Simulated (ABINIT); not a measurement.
Two runs on MgS (Niningerite).

The structure is cubic, space group Fm-3m (No. 225). Conventional cell: a = 5.203 Å, b = 5.203 Å, c = 5.203 Å, α = 90.00°, β = 90.00°, γ = 90.00°. Mg has 6 S at 2.60 Å nearest. Nearest to S lie 6 Mg at 2.60 Å. Farther neighbours and most contacts between anions are not listed.

```cif
data_structure
_symmetry_space_group_name_H-M 'P 1'
_symmetry_Int_Tables_number 1
_cell_length_a 3.6793
_cell_length_b 3.6793
_cell_length_c 3.6793
_cell_angle_alpha 60.000
_cell_angle_beta 60.000
_cell_angle_gamma 60.000
_cell_volume 35.22
loop_
_atom_site_label
_atom_site_type_symbol
_atom_site_fract_x
_atom_site_fract_y
_atom_site_fract_z
_atom_site_occupancy
Mg1 Mg 0.00000 0.00000 0.00000 1
S2 S 0.50000 0.50000 0.50000 1
```

The cell and positions come from the Crystallography Open Database and are kept as given unless a step says otherwise.

The first (ABINIT, G0W0 on LDA, norm-conserving files, 4×4×4 mesh, 34 bands, screening to 108.8 eV, Godby-Needs plasmon pole) moved the gap on the mesh from 2.56 eV to 4.27 eV.

Question: What gap does the second give (ABINIT, QSGW on LDA, norm-conserving files, 4×4×4 mesh, 34 bands, screening to 108.8 eV, Godby-Needs plasmon pole, carried to self-consistency)?

5.00 eV, that is +0.73 eV from the first. Updating levels and orbitals weakens the screening, and without vertex terms the gap overshoots.

The 4×4×4 mesh is coarse for this cell, which bears on the long-range parts of exchange and screening.

In the updated screening the q = 0 part is built from Kohn-Sham bands under a rigid shift, the other q from the quasiparticle levels.

Wall times in the study that this comes from, which may hold more runs than are used here (ABINIT, LDA, MgS, 2 atoms, cutoff 38 Ha), all on 4 MPI ranks of Arm Neoverse V2, shared host:

| run | k-mesh | bands | screening cutoff | frequencies | runs | wall time |
| --- | --- | --- | --- | --- | --- | --- |
| SCF | 6×6×6 | – | – | – | 1 | 5.5 s |
| states at fixed density | 4×4×4 | 38 | – | – | 1 | 4.7 s |
| screening | 4×4×4 | 34 | 4 Ha | plasmon pole | 1 | 4 s |
| G0W0 self-energy | 4×4×4 | 34 | 4 Ha | plasmon pole | 1 | 2.5 s |
| QSGW self-energy, one cycle | 4×4×4 | 34 | 4 Ha | plasmon pole | 4 | 42 to 43 s each |
| screening, one cycle | 4×4×4 | 34 | 4 Ha | plasmon pole | 6 | 2.1 to 3.6 s each |

Each time is that of one step. Some steps read the files of earlier runs, which need not all be listed here.

[Paths, hosts, dates, memory and timing lines, banners, echoed tables and standing remarks are left out of the program output.]

[Logs are printed without paths, hosts, clocks, repeated set-up lines and the standing remarks that a program may print on its own settings, such as how far it seeks lower states.]

[Runs of the session that timed out or met a known fault of the program may be left out.]

[Hosts, paths, dates, database ids (printed as entryN), source tags and the programs' standing remarks are cut or masked in the printed files.]

[G0W0 gaps are taken among the corrected bands and points alone; a level outside them can change the order at an edge.]

[Where the unnamed code stands beside ABINIT at settings called matched, ABINIT's density can come from a denser mesh and the files from another edition; pairs whose starting gaps differed by over 0.03 eV were left out, so agreement reads better than it is.]
